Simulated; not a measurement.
## Collinear magnetic orders of GdInCu4

Does GdInCu4 prefer parallel or opposed moments?

Method: PBEsol with U = 6 eV on Gd f; plane-wave spin-polarised DFT, collinear, default PAW files, self-consistent single point.

Most raw output is cut from this account.

## Step 1: The structure

It takes space group F-43m (No. 216, cubic). Conventional cell: a = 7.205 Å, b = 7.205 Å, c = 7.205 Å, α = 90.00°, β = 90.00°, γ = 90.00°. Nearest to Gd lie 12 Cu at 2.99 Å and 4 In at 3.12 Å. In has 12 Cu at 2.99 Å and 4 Gd at 3.12 Å nearest. Cu has 6 Cu at 2.54 to 2.56 Å and 3 In at 2.99 Å and 3 Gd at 2.99 Å nearest. Farther neighbours are not listed.

As a file:

```cif
data_structure
_symmetry_space_group_name_H-M 'F-43m'
_symmetry_Int_Tables_number 216
_cell_length_a 7.2055
_cell_length_b 7.2055
_cell_length_c 7.2055
_cell_angle_alpha 90.000
_cell_angle_beta 90.000
_cell_angle_gamma 90.000
_cell_volume 374.10
loop_
_atom_site_label
_atom_site_type_symbol
_atom_site_symmetry_multiplicity
_atom_site_Wyckoff_symbol
_atom_site_fract_x
_atom_site_fract_y
_atom_site_fract_z
_atom_site_occupancy
Gd1 Gd 4 a 0.00000 0.00000 0.00000 1
In1 In 4 c 0.25000 0.25000 0.25000 1
Cu1 Cu 16 e 0.37548 0.12452 0.87548 1
```

## Step 2: Start 1: ferro +

The first start has every moment pointing the same way.

input.yaml

```yaml
crystal:
  lattice:
    - [0.0, 3.60272518, 3.60272518]
    - [3.60272518, 0.0, 3.60272518]
    - [3.60272518, 3.60272518, 0.0]
  atoms:
    - { symbol: Gd, position: [0.0, 0.0, 0.0], spin: 7.0 }
    - { symbol: In, position: [0.75, 0.75, 0.75] }
    - { symbol: Cu, position: [0.37548262, 0.37548262, 0.37548262] }
    - { symbol: Cu, position: [0.87355213, 0.37548262, 0.37548262] }
    - { symbol: Cu, position: [0.37548262, 0.37548262, 0.87355213] }
    - { symbol: Cu, position: [0.37548262, 0.87355213, 0.37548262] }
magnetization:
  spin_polarized: true
kpoints:
  mp_grid: { grid: [12, 12, 12] }
hamiltonian:
  xc: pbesol
  hubbard:
    sites: [{ species: Gd, l: f, u_eff: 6.0 }]
    projectors: ortho-atomic
scf:
  occupations: { method: fermi_dirac, width: 0.15 }
checkpoint:
  write: ground.run
  compress: false
  write_wavefunctions: false
  write_every: 100000
```

On the command line:

```
$ dft run input.yaml --threads 4 --pin off --max-ram 8192MiB --backend cpu --events-out ev --progress --plain --runs-dir out
```

Elapsed: 41 s, on 4 threads of Arm Neoverse V2, shared host; peak memory 1.1 GiB.

Site moment by atom:

| atom | site moment (μB) |
| --- | --- |
| Gd1 | 7.06 |
| In2 | -0.02 |
| Cu3 | -0.02 |
| Cu4 | -0.02 |
| Cu5 | -0.02 |
| Cu6 | -0.02 |

The run ends ferromagnetic, with moments up to 7.06 μB.

## Step 3: Run 2 (antiferro q=(0,1/2,1/2) +−)

Wavevectors q are in fractions of the reciprocal vectors of the first cell as typed.

Now an order with opposed moments, at the same cutoff and smearing.

This order needs a doubled cell of 12 atoms.

input.yaml, the sections that differ from step 2:

```yaml
crystal:
  lattice:
    - [0.0, 3.60272518, 3.60272518]
    - [7.20545036, 0.0, 7.20545036]
    - [7.20545036, 3.60272518, 3.60272518]
  atoms:
    - { symbol: Gd, position: [0.0, 0.0, 0.0], spin: 7.0 }
    - { symbol: Gd, position: [0.0, 0.5, 0.0], spin: -7.0 }
    - { symbol: In, position: [0.75, 0.0, 0.75] }
    - { symbol: In, position: [0.75, 0.5, 0.75] }
    - { symbol: Cu, position: [0.37548262, 0.0, 0.37548262] }
    - { symbol: Cu, position: [0.37548262, 0.5, 0.37548262] }
    - { symbol: Cu, position: [0.87355213, 0.0, 0.37548262] }
    - { symbol: Cu, position: [0.87355213, 0.5, 0.37548262] }
    - { symbol: Cu, position: [0.37548262, 0.750965245, 0.87355213] }
    - { symbol: Cu, position: [0.37548262, 0.250965245, 0.87355213] }
    - { symbol: Cu, position: [0.37548262, 0.249034755, 0.37548262] }
    - { symbol: Cu, position: [0.37548262, 0.749034755, 0.37548262] }
kpoints:
  mp_grid: { grid: [12, 6, 12] }
# magnetization, hamiltonian, scf, checkpoint: as in step 2
```

Run time: 2.6 min. Hardware: 4 threads; peak memory 3.7 GiB; 10 min of CPU time.

Site moment by atom:

| atom | site moment (μB) |
| --- | --- |
| Gd1 | 7.08 |
| Gd2 | -7.08 |
| In3 | 0.00 |
| In4 | 0.00 |
| Cu5 | 0.00 |
| Cu6 | 0.00 |
| Cu7 | 0.00 |
| Cu8 | 0.00 |
| Cu9 | 0.00 |
| Cu10 | 0.00 |
| Cu11 | 0.00 |
| Cu12 | 0.00 |

The run ends antiferromagnetic, with moments up to 7.08 μB, 0.651 meV an atom below the first run in free energy.

## Step 4: Start 3: antiferro q=(0,0,1/2) +−

A self-consistent run from these starting moments shows which magnetic state they lead to.

This order needs a doubled cell of 12 atoms.

This run holds the same structure in another cell (b 10.190 → 5.095 Å, c 8.825 → 10.190 Å, α 30.0 → 60.0°, β 54.7 → 60.0°).

input.yaml, the sections that differ from step 3:

```yaml
crystal:
  lattice:
    - [0.0, 3.60272518, 3.60272518]
    - [3.60272518, 0.0, 3.60272518]
    - [7.20545036, 7.20545036, 0.0]
  atoms:
    - { symbol: Gd, position: [0.0, 0.0, 0.0], spin: 7.0 }
    - { symbol: Gd, position: [0.0, 0.0, 0.5], spin: -7.0 }
    - { symbol: In, position: [0.75, 0.75, 0.375] }
    - { symbol: In, position: [0.75, 0.75, 0.875] }
    - { symbol: Cu, position: [0.37548262, 0.37548262, 0.18774131] }
    - { symbol: Cu, position: [0.37548262, 0.37548262, 0.68774131] }
    - { symbol: Cu, position: [0.87355213, 0.37548262, 0.18774131] }
    - { symbol: Cu, position: [0.87355213, 0.37548262, 0.68774131] }
    - { symbol: Cu, position: [0.37548262, 0.37548262, 0.436776065] }
    - { symbol: Cu, position: [0.37548262, 0.37548262, 0.936776065] }
    - { symbol: Cu, position: [0.37548262, 0.87355213, 0.18774131] }
    - { symbol: Cu, position: [0.37548262, 0.87355213, 0.68774131] }
kpoints:
  mp_grid: { grid: [12, 12, 6] }
# magnetization, hamiltonian, scf, checkpoint: as in step 3
```

Wall time 2.7 min (4 threads); peak memory 3.7 GiB; 11 min of CPU time.

Site moment by atom:

| atom | site moment (μB) |
| --- | --- |
| Gd1 | 7.08 |
| Gd2 | -7.08 |
| In3 | 0.00 |
| In4 | 0.00 |
| Cu5 | 0.00 |
| Cu6 | 0.00 |
| Cu7 | 0.00 |
| Cu8 | 0.00 |
| Cu9 | 0.01 |
| Cu10 | -0.01 |
| Cu11 | 0.00 |
| Cu12 | 0.00 |

The run ends antiferromagnetic, with moments up to 7.08 μB, 0.656 meV an atom below the first run in free energy.

## Step 5: The states side by side

Lowest of the starts tried; no proof of the ground state. Ranking, by row:

| typed order | final state | order kept | energy over the lowest (meV an atom) | energy (meV a magnetic atom) | largest moment (μB) | net moment (μB a cell) | atoms |
| --- | --- | --- | --- | --- | --- | --- | --- |
| antiferro q=(0,0,1/2) +- | antiferromagnetic | yes | 0 | 0 | 7.076 | 0 | 12 |
| antiferro q=(0,1/2,1/2) +- | antiferromagnetic | yes | 0.005 | 0.033 | 7.075 | 0 | 12 |
| ferro + | ferromagnetic | yes | 0.656 | 3.937 | 7.06 | 7.087 | 6 |

## Step 6: Results

* lowest state found: antiferromagnetic (typed antiferro q=(0,0,1/2) +−)
* largest site moment in that state: 7.08 μB
* net moment a cell in that state: 0 μB
* next state: antiferromagnetic, 0.0327 meV a magnetic atom higher

In words: Of the runs that finished, the antiferromagnetic state from the start «antiferro q=(0,0,1/2) +−» lies lowest, with moments up to 7.08 μB, 0.033 meV a magnetic atom below the next, another antiferromagnetic state. The two lowest states lie so close that the mesh, the functional or spin–orbit coupling could swap them. The moments on Gd change by no more than 1 % between the orders, so they keep their size. These are free energies at a smearing of 0.15 eV; extrapolated to zero width the step to the next state is 0.445 meV a magnetic atom.

To bear in mind: Only free energies at a smearing of 0.15 eV are compared; with states at the Fermi level the differences shift at zero width. Only 3 distinct end states were reached, which is no proof of the ground state: further patterns and wavevectors are not in the ranking. The cell is a computed entry of a database, at its computed volume; whether it is the phase that this substance takes at low temperature was not checked, so the results belong to this structure alone. The 4f shell is half filled, so it carries no orbital moment to first order.

[Logs and program files are shortened in this print: banners, set-up blocks, solver, clock and traceback lines can be left out without a mark of their own.]

[Logs are printed without paths, hosts, clocks, repeated set-up lines and the standing remarks that a program may print on its own settings, such as how far it seeks lower states.]

[Hosts, paths, dates, database ids (printed as entryN), source tags and the programs' standing remarks are cut or masked in the printed files.]

[Where a cell is said to come from a database of computed structures, the database is the Materials Project.]
